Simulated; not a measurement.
**Nb_Be in BeH2 (Ibam), charge +2**

Aim: the structure, spin and electronic states of Nb_Be in BeH2 (Ibam) with charge +2. The model is a cell of 72 host atoms with 1 Be taken out and 1 Nb put in.

Method: plane-wave PAW DFT, PBEsol; relaxation and single points of a defect supercell at fixed charge in a uniform background.

## 1. Set-up

The cell holds 72 atoms: 23 Be, 1 Nb and 48 H. Cell: a = 11.555 Å, b = 8.530 Å, c = 9.625 Å, α = 78.8°, β = 46.4°, γ = 54.8°. It derives from BeH2 (space group Ibam). Nearest the centre at fractional (0.125, 0.625, 0.875): Nb5 at 0.00 Å, H28 at 1.44 Å, H33 at 1.44 Å, H65 at 1.44 Å, H37 at 1.44 Å, Be13 at 2.44 Å, Be10 at 2.44 Å, Be20 at 2.44 Å. The cell carries charge +2.

The host's dielectric constants go in as inputs: (3.63, 3.74, 3.59) for the electrons alone, (4.37, 5.16, 5.26) with the ions, from a response run on this crystal (DFPT, PBEsol) at that run's own cell.

The cell's shortest repeat is 8.0 Å.

The run is spin-polarised, with the moment locked to 1 μB.

## 2. Geometry, PBEsol

Each atom starts 0.05 Å or so off its site in a random direction: a symmetric start keeps its symmetry, and would miss off-centre moves and Jahn–Teller distortions. Forces are taken at one point at (¼, ¼, ¼). The cell holds 2 electrons fewer than the neutral one, with a uniform background that keeps it neutral on the whole. The electron count is odd, so at least one spin is unpaired; this run locks the moment at 1 μB.

The input, qp2_M1.relax/input.yaml:

```yaml
crystal:
  lattice:
    - [0.0, 8.75735955, 7.53777216]
    - [3.99332615, 0.0, 7.53777216]
    - [3.99332615, 8.75735955, 0.0]
  atoms:
    - { symbol: Be, position: [0.125, 0.625, 0.375] }
    - { symbol: Be, position: [0.375, 0.875, 0.625] }
    - { symbol: Be, position: [0.625, 0.125, 0.875] }
    - { symbol: Be, position: [0.875, 0.375, 0.125] }
    - { symbol: Nb, position: [0.125, 0.625, 0.875], spin: 1.0 }
    - { symbol: Be, position: [0.375, 0.875, 0.125] }
    - { symbol: Be, position: [0.625, 0.125, 0.375] }
    - { symbol: Be, position: [0.875, 0.375, 0.625] }
    - { symbol: Be, position: [0.02468412, 0.47531588, 0.64340939] }
    - { symbol: Be, position: [0.27468412, 0.72531588, 0.89340939] }
    - { symbol: Be, position: [0.52468412, 0.97531588, 0.14340939] }
    - { symbol: Be, position: [0.77468412, 0.22531588, 0.39340939] }
    - { symbol: Be, position: [0.14340939, 0.35659061, 0.02468412] }
    - { symbol: Be, position: [0.39340939, 0.60659061, 0.27468412] }
    - { symbol: Be, position: [0.64340939, 0.85659061, 0.52468412] }
    - { symbol: Be, position: [0.89340939, 0.10659061, 0.77468412] }
    - { symbol: Be, position: [0.10659061, 0.89340939, 0.22531588] }
    - { symbol: Be, position: [0.35659061, 0.14340939, 0.47531588] }
    - { symbol: Be, position: [0.60659061, 0.39340939, 0.72531588] }
    - { symbol: Be, position: [0.85659061, 0.64340939, 0.97531588] }
    - { symbol: Be, position: [0.22531588, 0.77468412, 0.60659061] }
    - { symbol: Be, position: [0.47531588, 0.02468412, 0.85659061] }
    - { symbol: Be, position: [0.72531588, 0.27468412, 0.10659061] }
    - { symbol: Be, position: [0.97531588, 0.52468412, 0.35659061] }
    - { symbol: H, position: [0.16190418, 0.99209117, 0.24854513] }
    - { symbol: H, position: [0.41190418, 0.24209117, 0.49854513] }
    - { symbol: H, position: [0.66190418, 0.49209117, 0.74854513] }
    - { symbol: H, position: [0.91190418, 0.74209117, 0.99854513] }
    - { symbol: H, position: [0.00790883, 0.83809582, 0.40254049] }
    - { symbol: H, position: [0.25790883, 0.08809582, 0.65254049] }
    - { symbol: H, position: [0.50790883, 0.33809582, 0.90254049] }
    - { symbol: H, position: [0.75790883, 0.58809582, 0.15254049] }
    - { symbol: H, position: [0.24854513, 0.59745951, 0.66190418] }
    - { symbol: H, position: [0.49854513, 0.84745951, 0.91190418] }
    - { symbol: H, position: [0.74854513, 0.09745951, 0.16190418] }
    - { symbol: H, position: [0.99854513, 0.34745951, 0.41190418] }
    - { symbol: H, position: [0.09745951, 0.74854513, 0.99209117] }
    - { symbol: H, position: [0.34745951, 0.99854513, 0.24209117] }
    - { symbol: H, position: [0.59745951, 0.24854513, 0.49209117] }
    - { symbol: H, position: [0.84745951, 0.49854513, 0.74209117] }
    - { symbol: H, position: [0.21958051, 0.78041949, 0.46069034] }
    - { symbol: H, position: [0.46958051, 0.03041949, 0.71069034] }
    - { symbol: H, position: [0.71958051, 0.28041949, 0.96069034] }
    - { symbol: H, position: [0.96958051, 0.53041949, 0.21069034] }
    - { symbol: H, position: [0.21069034, 0.28930966, 0.46958051] }
    - { symbol: H, position: [0.46069034, 0.53930966, 0.71958051] }
    - { symbol: H, position: [0.71069034, 0.78930966, 0.96958051] }
    - { symbol: H, position: [0.96069034, 0.03930966, 0.21958051] }
    - { symbol: H, position: [0.03041949, 0.46958051, 0.78930966] }
    - { symbol: H, position: [0.28041949, 0.71958051, 0.03930966] }
    - { symbol: H, position: [0.53041949, 0.96958051, 0.28930966] }
    - { symbol: H, position: [0.78041949, 0.21958051, 0.53930966] }
    - { symbol: H, position: [0.03930966, 0.96069034, 0.78041949] }
    - { symbol: H, position: [0.28930966, 0.21069034, 0.03041949] }
    - { symbol: H, position: [0.53930966, 0.46069034, 0.28041949] }
    - { symbol: H, position: [0.78930966, 0.71069034, 0.53041949] }
    - { symbol: H, position: [0.15254049, 0.50145487, 0.25790883] }
    - { symbol: H, position: [0.40254049, 0.75145487, 0.50790883] }
    - { symbol: H, position: [0.65254049, 0.00145487, 0.75790883] }
    - { symbol: H, position: [0.90254049, 0.25145487, 0.00790883] }
    - { symbol: H, position: [0.00145487, 0.65254049, 0.58809582] }
    - { symbol: H, position: [0.25145487, 0.90254049, 0.83809582] }
    - { symbol: H, position: [0.50145487, 0.15254049, 0.08809582] }
    - { symbol: H, position: [0.75145487, 0.40254049, 0.33809582] }
    - { symbol: H, position: [0.24209117, 0.41190418, 0.84745951] }
    - { symbol: H, position: [0.49209117, 0.66190418, 0.09745951] }
    - { symbol: H, position: [0.74209117, 0.91190418, 0.34745951] }
    - { symbol: H, position: [0.99209117, 0.16190418, 0.59745951] }
    - { symbol: H, position: [0.08809582, 0.25790883, 0.00145487] }
    - { symbol: H, position: [0.33809582, 0.50790883, 0.25145487] }
    - { symbol: H, position: [0.58809582, 0.75790883, 0.50145487] }
    - { symbol: H, position: [0.83809582, 0.00790883, 0.75145487] }
  host:
    repeats: [1, 1, 1]
    atoms:
      - { symbol: Be, position: [0.125, 0.625, 0.375] }
      - { symbol: Be, position: [0.375, 0.875, 0.625] }
      # ... 70 more atoms of the perfect host
total_charge: 2
basis:
  ecutwfc: 420
  xc_grid: 2
hamiltonian:
  xc: pbesol
kpoints:
  mp_grid: { grid: [1, 1, 1], shift: [0.25, 0.25, 0.25] }
magnetization:
  spin_polarized: true
  initial_magnetization: 1
  spin_locking: { lock_magnetization: hard }
scf:
  occupations: { method: fixed }
  max_iter: 100
output:
  forces: true
  charged_corrections:
    epsilon: [3.63, 3.74, 3.59]
    static_epsilon: [4.37, 5.16, 5.26]
    defect_position: [0.125, 0.625, 0.875]
relax:
  f_tol: 0.02
  max_steps: 80
  random_displacement: { amplitude: 0.05, seed: 7748 }
checkpoint:
  write: "../qp2_M1.relax.run"
  compress: false
  write_wavefunctions: true
  write_every: 100000
```

Launch:

```console
> dft run input.yaml --threads 4 --pin off --max-ram 7536MiB --backend cpu --events-out ev --progress --plain --runs-dir out
```

Numbers of over 12 decimals in the logs are rounded to 6 here.

What it wrote:

```text
[... repeated set-up lines and file paths are left out, and long positions are rounded to six places ...]
Engine: dft, aarch64-unknown-linux-gnu
Pseudopotentials: kind: paw
Pseudopotential: Be, paw, valence charge 2, recommended cutoff 420 eV (normal), Be.paw
Pseudopotential: Nb, paw, valence charge 13, recommended cutoff 420 eV (normal), Nb.paw
Pseudopotential: H, paw, valence charge 1, recommended cutoff 420 eV (normal), H.paw
Functional definition: PBEsol
  exchange = pbesol_x
  correlation = pbesol_c
Crystal: 72 atoms, lattice volume = 527.207 Å³
Basis set: ecut = 420 eV, 10305 PW (Γ), exchange–correlation on 160×120×144 points (8 copies of the dense FFT grid, shifted against one another)
Bands: 125, of which v1, the nominal top of the filled ones, is band 53 counted from 1 (52 counted from 0)
Symmetry: 1 space group operations
k-points: 1
Non-local potential: Be, projectors of the file, l = 0: 2, l = 1: 2, l = 2: 1
Non-local potential: Nb, projectors of the file, l = 0: 3, l = 1: 2, l = 2: 2, l = 3: 1
Non-local potential: H, projectors of the file, l = 0: 2, l = 1: 1
PAW form: soft (Blöchl's): semilocal exchange-correlation on the pseudo side does not see the compensation charge
PAW frozen core: Be, regenerated for the run's functional, and the local potential with it (the file was generated under x = pbe(κ = 0.804, μ = 0.219515), c = pbe(β = 0.066725))
PAW frozen core: Nb, regenerated for the run's functional, and the local potential with it (the file was generated under x = pbe(κ = 0.804, μ = 0.219515), c = pbe(β = 0.066725))
PAW one-centre angular grid: Be, 110 points (default); XC on 64 Gauss nodes
PAW one-centre angular grid: Nb, 590 points (default); XC on 64 Gauss nodes
PAW one-centre angular grid: H, 110 points (default); XC on 64 Gauss nodes
Initial density: superposition of atomic densities (chi_scale 0.1, normalization cell, long waves kept (reshape's long-wave potential 0.03 eV rms))
Starting moments: Σ|m| = 1 μB on 1 of 72 sites
Initial wavefunctions: pseudopotential atomic-orbital guess
Functional: x = pbesol(κ = 0.804, μ = 0.123457), c = pbesol(β = 0.046)
SCF iter   1: F=—  HF=-7334.377699 eV  |F-HF|=—  |Δ(HF+E_count)|=         —  Δρ=4.73e-2 (↑4.73e-2 ↓4.65e-2)  dr2=3.96e1  dr2_m=2.16e-1  M=1.000 μB ∫|m|=1.033 μB  β_m=0.30  ethr=3.10e-3  ⟨swp⟩=5.0  Hψ=876  notcnv=0  defer=139
preconditioner: auto → Resta (q_TF=auto, 2.085 Å⁻¹)  ε∞=2.6  [insulator: Δε(μ)=0.606 eV  Ē_g=12.409 eV  n_scr=78 (ndim 8)  ℏωp=15.9 eV  f_vac=0.000  ε∞_Penn≈2.6]
spin=Collinear: Resta preconditioning applied to the charge; magnetization (m = ρ↑ − ρ↓) channel mixes plain (no charge-response kernel on spin).
SCF iter   2: F=—  HF=-7327.330643 eV  |F-HF|=—  |Δ(HF+E_count)|=    7.05e0  Δρ=3.22e-2 (↑3.22e-2 ↓3.21e-2)  dr2=1.88e1  dr2_m=1.08e-1  M=1.000 μB ∫|m|=1.043 μB  β_m=0.62  ethr=3.10e-3  ⟨swp⟩=3.0  Hψ=371  notcnv=0  defer=140
SCF iter   3: F=—  HF=-7321.045507 eV  |F-HF|=—  |Δ(HF+E_count)|=    6.29e0  Δρ=4.23e-3 (↑4.23e-3 ↓3.42e-3)  dr2=5.11e-1  dr2_m=2.96e-3  M=1.000 μB ∫|m|=1.070 μB  β_m=0.58  ethr=3.10e-3  ⟨swp⟩=2.0  Hψ=297  notcnv=0  defer=139
SCF iter   4: F=—  HF=-7321.001766 eV  |F-HF|=—  |Δ(HF+E_count)|=   4.37e-2  Δρ=2.07e-3 (↑2.07e-3 ↓1.68e-3)  dr2=7.89e-2  dr2_m=1.62e-3  M=1.000 μB ∫|m|=1.089 μB  β_m=0.79  ethr=4.87e-4  ⟨swp⟩=3.0  Hψ=300  notcnv=0  defer=141
SCF iter   5: F=—  HF=-7321.027977 eV  |F-HF|=—  |Δ(HF+E_count)|=   2.62e-2  Δρ=1.04e-3 (↑1.04e-3 ↓6.86e-4)  dr2=4.14e-2  dr2_m=4.39e-4  M=1.000 μB ∫|m|=1.079 μB  β_m=0.69  ethr=7.51e-5  ⟨swp⟩=3.0  Hψ=290  notcnv=0  defer=141
SCF iter   6: F=—  HF=-7321.024175 eV  |F-HF|=—  |Δ(HF+E_count)|=   3.80e-3  Δρ=5.20e-4 (↑5.20e-4 ↓3.74e-4)  dr2=1.11e-2  dr2_m=8.33e-5  M=1.000 μB ∫|m|=1.083 μB  β_m=0.83  ethr=3.95e-5  ⟨swp⟩=2.0  Hψ=119  notcnv=0  defer=141
SCF iter   7: F=—  HF=-7321.022939 eV  |F-HF|=—  |Δ(HF+E_count)|=   1.24e-3  Δρ=1.03e-4 (↑1.03e-4 ↓7.30e-5)  dr2=3.56e-4  dr2_m=4.23e-6  M=1.000 μB ∫|m|=1.087 μB  β_m=0.89  ethr=1.06e-5  ⟨swp⟩=3.5  Hψ=192  notcnv=0  defer=141
SCF iter   8: F=—  HF=-7321.022934 eV  |F-HF|=—  |Δ(HF+E_count)|=   4.62e-6  Δρ=1.38e-5 (↑1.38e-5 ↓1.03e-5)  dr2=6.60e-6  dr2_m=1.35e-7  M=1.000 μB ∫|m|=1.087 μB  β_m=0.87  ethr=9.52e-9  ⟨swp⟩=3.0  Hψ=696  notcnv=0
SCF iter   9: F=-7321.022935 eV  HF=-7321.022935 eV  |F-HF|=2.76e-9  |Δ(HF+E_count)|=   7.23e-7  Δρ=2.89e-6 (↑2.01e-6 ↓2.89e-6)  dr2=1.22e-7  dr2_m=9.62e-9  M=1.000 μB ∫|m|=1.087 μB  ethr=6.29e-9  ⟨swp⟩=3.0  Hψ=467  notcnv=0
SCF 1 converged in 9 iterations: F = -7321.022935 eV  dr2 = 1.22e-7
  greatest PAW one-centre occupation: 0.998 electrons in one spin orbital (limit 2), on the Nb atom at site 4 (counted from 0), in its partial waves of l = 0
relax step   1: F+E_penalty+E_count = -7321.02293478 eV  Δ(F+E_penalty+E_count) = +0.000e0 eV  max|allowed force component| = 7.260e0 eV/Å  Δτ_max = 0.0000 Å  (9 SCF iters, dr2 threshold 1.00e-5 eV, accepted)
[... the SCF cycles and remarks between the steps are left out from here to the last step ...]
relax step   2: F+E_penalty+E_count = -7325.90236642 eV  Δ(F+E_penalty+E_count) = -4.879e0 eV  max|allowed force component| = 2.563e0 eV/Å  Δτ_max = 0.1965 Å  (7 SCF iters, dr2 threshold 1.00e-4 eV, accepted)
relax step   3: F+E_penalty+E_count = -7327.94773533 eV  Δ(F+E_penalty+E_count) = -2.045e0 eV  max|allowed force component| = 5.216e-1 eV/Å  Δτ_max = 0.1981 Å  (8 SCF iters, dr2 threshold 1.00e-4 eV, accepted)
relax step   4: F+E_penalty+E_count = -7328.43667979 eV  Δ(F+E_penalty+E_count) = -4.889e-1 eV  max|allowed force component| = 4.142e-1 eV/Å  Δτ_max = 0.2000 Å  (7 SCF iters, dr2 threshold 1.70e-5 eV, accepted)
relax step   5: F+E_penalty+E_count = -7328.81358061 eV  Δ(F+E_penalty+E_count) = -3.769e-1 eV  max|allowed force component| = 6.168e-1 eV/Å  Δτ_max = 0.1960 Å  (6 SCF iters, dr2 threshold 1.07e-5 eV, accepted)
relax step   6: F+E_penalty+E_count = -7328.90022671 eV  Δ(F+E_penalty+E_count) = -8.665e-2 eV  max|allowed force component| = 5.545e-1 eV/Å  Δτ_max = 0.2000 Å  (6 SCF iters, dr2 threshold 1.00e-4 eV, accepted)
relax step   7: F+E_penalty+E_count = -7328.95183447 eV  Δ(F+E_penalty+E_count) = -5.161e-2 eV  max|allowed force component| = 6.847e-2 eV/Å  Δτ_max = 0.0906 Å  (6 SCF iters, dr2 threshold 1.00e-4 eV, accepted)
relax step   8: F+E_penalty+E_count = -7328.96058808 eV  Δ(F+E_penalty+E_count) = -8.754e-3 eV  max|allowed force component| = 5.452e-2 eV/Å  Δτ_max = 0.0394 Å  (7 SCF iters, accepted)
relax step   9: F+E_penalty+E_count = -7328.97149626 eV  Δ(F+E_penalty+E_count) = -1.091e-2 eV  max|allowed force component| = 1.116e-1 eV/Å  Δτ_max = 0.1599 Å  (8 SCF iters, accepted)
relax step  10: F+E_penalty+E_count = -7328.97578701 eV  Δ(F+E_penalty+E_count) = -4.291e-3 eV  max|allowed force component| = 2.600e-1 eV/Å  Δτ_max = 0.0787 Å  (7 SCF iters, dr2 threshold 7.90e-6 eV, accepted)
relax step  11: F+E_penalty+E_count = -7328.99147592 eV  Δ(F+E_penalty+E_count) = -1.569e-2 eV  max|allowed force component| = 6.831e-2 eV/Å  Δτ_max = 0.1024 Å  (6 SCF iters, dr2 threshold 6.76e-5 eV, accepted)
relax step  12: F+E_penalty+E_count = -7328.99105857 eV  Δ(F+E_penalty+E_count) = +4.174e-4 eV  max|allowed force component| = 9.563e-2 eV/Å  Δτ_max = 0.0879 Å  (7 SCF iters, rejected (line search))
relax step  13: F+E_penalty+E_count = -7328.99500128 eV  Δ(F+E_penalty+E_count) = -3.525e-3 eV  max|allowed force component| = 8.424e-2 eV/Å  Δτ_max = 0.0439 Å  (7 SCF iters, accepted)
relax step  14: F+E_penalty+E_count = -7328.99579719 eV  Δ(F+E_penalty+E_count) = -7.959e-4 eV  max|allowed force component| = 1.276e-1 eV/Å  Δτ_max = 0.0813 Å  (7 SCF iters, dr2 threshold 4.90e-7 eV, accepted)
relax step  15: F+E_penalty+E_count = -7329.00068667 eV  Δ(F+E_penalty+E_count) = -4.889e-3 eV  max|allowed force component| = 1.648e-2 eV/Å  Δτ_max = 0.0255 Å  (6 SCF iters, dr2 threshold 1.63e-5 eV, accepted)
iter 1 solved again at ethr=1.15e-10 eV; its pass at ethr=3.10e-3 eV (dr2=1.20e-7 eV) is discarded
SCF iter   1: F=—  HF=-7329.000687 eV  |F-HF|=—  |Δ(HF+E_count)|=         —  Δρ=2.91e-6 (↑2.91e-6 ↓2.61e-6)  dr2=1.21e-7  dr2_m=1.25e-8  M=1.000 μB ∫|m|=1.196 μB  β_m=0.30  ethr=1.15e-10  ⟨swp⟩=1.0  Hψ=604  notcnv=0  defer=136
iter 2 did not close the SCF: its close was put off for a magnetic moment that had not settled (scf_convergence_deferred on its scf_iter line)
SCF iter   2: F=-7329.000687 eV  HF=-7329.000687 eV  |F-HF|=4.89e-8  |Δ(HF+E_count)|=   3.22e-8  Δρ=2.15e-6 (↑2.15e-6 ↓1.94e-6)  dr2=5.63e-8  dr2_m=7.27e-9  M=1.000 μB ∫|m|=1.196 μB  β_m=0.59  ethr=9.52e-11  ⟨swp⟩=2.0  Hψ=421  notcnv=0
SCF iter   3: F=-7329.000687 eV  HF=-7329.000687 eV  |F-HF|=7.51e-9  |Δ(HF+E_count)|=   5.59e-8  Δρ=8.61e-7 (↑8.61e-7 ↓7.55e-7)  dr2=2.19e-8  dr2_m=6.53e-10  M=1.000 μB ∫|m|=1.196 μB  ethr=5.37e-11  ⟨swp⟩=2.0  Hψ=527  notcnv=0
SCF 16 converged in 3 iterations: F = -7329.000687 eV  dr2 = 2.19e-8
relax step  16: F+E_penalty+E_count = -7329.00068670 eV  Δ(F+E_penalty+E_count) = -2.701e-8 eV  max|allowed force component| = 1.646e-2 eV/Å  Δτ_max = 0.0000 Å  (3 SCF iters, accepted)
NSCF: frozen V_eff on 1 k-points
the band table was solved once a step of the walk had ended and its energy, with any forces and stress, was formed, with the checks that follow a solve (1710 applications of the Hamiltonian). They found nothing against the state; [...]
SCF converged after 3 iterations
Magnetization: 1.0000 μB (53.0000 up, 52.0000 down)
Absolute magnetization: 1.1964 μB (∫|ρ↑−ρ↓|, with the PAW one-centre terms)
Spin contamination: 0.0053 ħ² per cell (⟨S²⟩ above its minimum at these occupations)
Per-site moments (μB) at R_I (Å): [(0.000219634, 0.589849), (0.000888277, 0.592361), (0.000104272, 0.588983), [... 69 left out ...]
Free energy (F): -7329.000687 eV
Harris-Foulkes:  -7329.000687 eV  (|F-HF|=7.51e-9)
Internal energy: -7329.000687 eV  (E = F + TS)
E sigma→0 (E₀):  -7329.000687 eV
Fermi energy:    1.029485 (↑ 1.029485, ↓ -0.289471) eV
--- Per-component energies (eV) ---
  E_band       = -561.300403
  E_kinetic    = 1479.003650
  E_local      = -2716.826210  (includes V_loc(G=0)·N_el)
  E_nonlocal   = 297.526888
  E_hartree    = 875.230353
  E_xc         = -1017.921367
  E_vxc        = -1201.800277  (∫ρ·V_xc dr)
  E_paw        = -4357.094193  (= ΣΔE_a)
  E_vpaw       = -169.610750  (= ΣTr[D̂ρ^β])
  E_aug_tail   = -0.060171  (compensation charges beyond the density's cutoff)
  E_ewald      = -1889.267565
  E_core_change = 0.407930  (= ΣΔE_core)
  E_smearing   = -0.000000  (= −TS)
  E_closure    = 0.000000  (closes the sum)
  E_deformation_potential = 19.437822  (in the stress; not in F)
  Σ components = -7329.000687   (vs F -7329.000687, Δ=0.00e0)
--- Forces (eV/Å), atoms counted from 1 ---
  atom   1  Be    -0.00017636    -0.00125472    -0.00022919
  atom   2  Be    -0.00316150    -0.00578462    -0.00314133
  [... 2 atoms left out ...]
  atom   5  Nb    -0.00574123    -0.01374919    -0.00509047
  [... 4 atoms left out ...]
  atom  10  Be    -0.00170382     0.00850244     0.00726801
  [... 2 atoms left out ...]
  atom  13  Be     0.00991692    -0.00439255    -0.00203789
  [... 6 atoms left out ...]
  atom  20  Be     0.00324882     0.00358329     0.00339722
  atom  21  Be    -0.00529965    -0.00670367    -0.00509587
  [... 6 atoms left out ...]
  atom  28  H      0.00013761     0.00092915    -0.00292021
  [... 4 atoms left out ...]
  atom  33  H     -0.01111866    -0.00013059    -0.00287810
  [... 3 atoms left out ...]
  atom  37  H      0.00002828     0.00278529    -0.00373421
  [... 6 atoms left out ...]
  atom  44  H     -0.00206031    -0.00456155     0.00351599
  [... 20 atoms left out ...]
  atom  65  H     -0.00764186     0.00658214     0.00285609
  [... 7 atoms left out ...]
  max |Σ_I F_I| component: 4.63e-5 eV/Å
--- Charged-cell corrections in eV (Makov–Payne, q = +2.000 e, ε = [4.370, 5.160, 5.260]) ---
  F (periodic)     = -7329.000687  (uncorrected; the corrections below are reported, never added to it)
  E_corr1          = +2.077756  (monopole, q²α_M/2ε̄L, of the cell on which ε is isotropic)
  F Makov-Payne    = -7326.922930  (F + E_corr1; no measured alignment; for a localised charge, not one spread in a band: unchecked)
  no potential alignment in this run, which stands beside a crystal: run the host's input off dft write-host-input, and read the two finished runs by dft place-levels (neither reads a slab, a wire or a sheet, whose cell leaves a vacuum)
--- Band table (eV) ---
  k-point 0 ↑: bands = ["-54.0718", "-30.2595", "-30.2457", "-30.1811", [... 117 left out ...] "12.7277", "12.7996", "13.0141", "13.1239"]
  k-point 0 ↓: bands = ["-53.6244", "-30.0201", "-29.6895", "-29.4440", [... 117 left out ...] "12.7593", "12.8348", "13.0259", "13.1525"]
--- Relaxed structure (16 steps of the walk, 15 accepted, 0 SCFs on fresh bases) ---
  F+E_penalty+E_count = -7329.00068670 eV   max|allowed force component| = 1.646e-2 eV/Å
  atoms:
    - { symbol: Be, position: [0.128660, 0.629478, 0.369266] }
    - { symbol: Be, position: [0.377606, 0.876925, 0.623023] }
    [... 2 atoms left out ...]
    - { symbol: Nb, position: [0.067148, 0.680323, 0.932178] }
    [... 4 atoms left out ...]
    - { symbol: Be, position: [0.275500, 0.748359, 0.912145] }
    [... 2 atoms left out ...]
    - { symbol: Be, position: [0.168597, 0.328534, -0.012064] }
    [... 6 atoms left out ...]
    - { symbol: Be, position: [0.807882, 0.668683, 1.003583] }
    - { symbol: Be, position: [0.259872, 0.739307, 0.581772] }
    [... 6 atoms left out ...]
    - { symbol: H, position: [0.818272, 0.819978, 1.037076] }
    [... 4 atoms left out ...]
    - { symbol: H, position: [0.280953, 0.560001, 0.656618] }
    [... 3 atoms left out ...]
    - { symbol: H, position: [0.082165, 0.779619, 1.064360] }
    [... 6 atoms left out ...]
    - { symbol: H, position: [1.027233, 0.539358, 0.138738] }
    [... 20 atoms left out ...]
    - { symbol: H, position: [0.252747, 0.404597, 0.809713] }
    [... 7 atoms left out ...]
```

The job ended after 92 s (4 threads of Arm Neoverse V1, shared host; peak memory 1.1 GiB).

[end of part 1 of 2]

[Logs are printed without paths, hosts, clocks, repeated set-up lines and the standing remarks that a program may print on its own settings, such as how far it seeks lower states.]

[Hosts, paths, dates, database ids (printed as entryN), source tags and the programs' standing remarks are cut or masked in the printed files.]

[A defect's name tells the site on which it was built; relaxed atoms can leave that site.]

[For some hosts the program warned that the k-mesh of the response run may be too coarse for force constants and the static dielectric constant; such warnings are not shown here.]
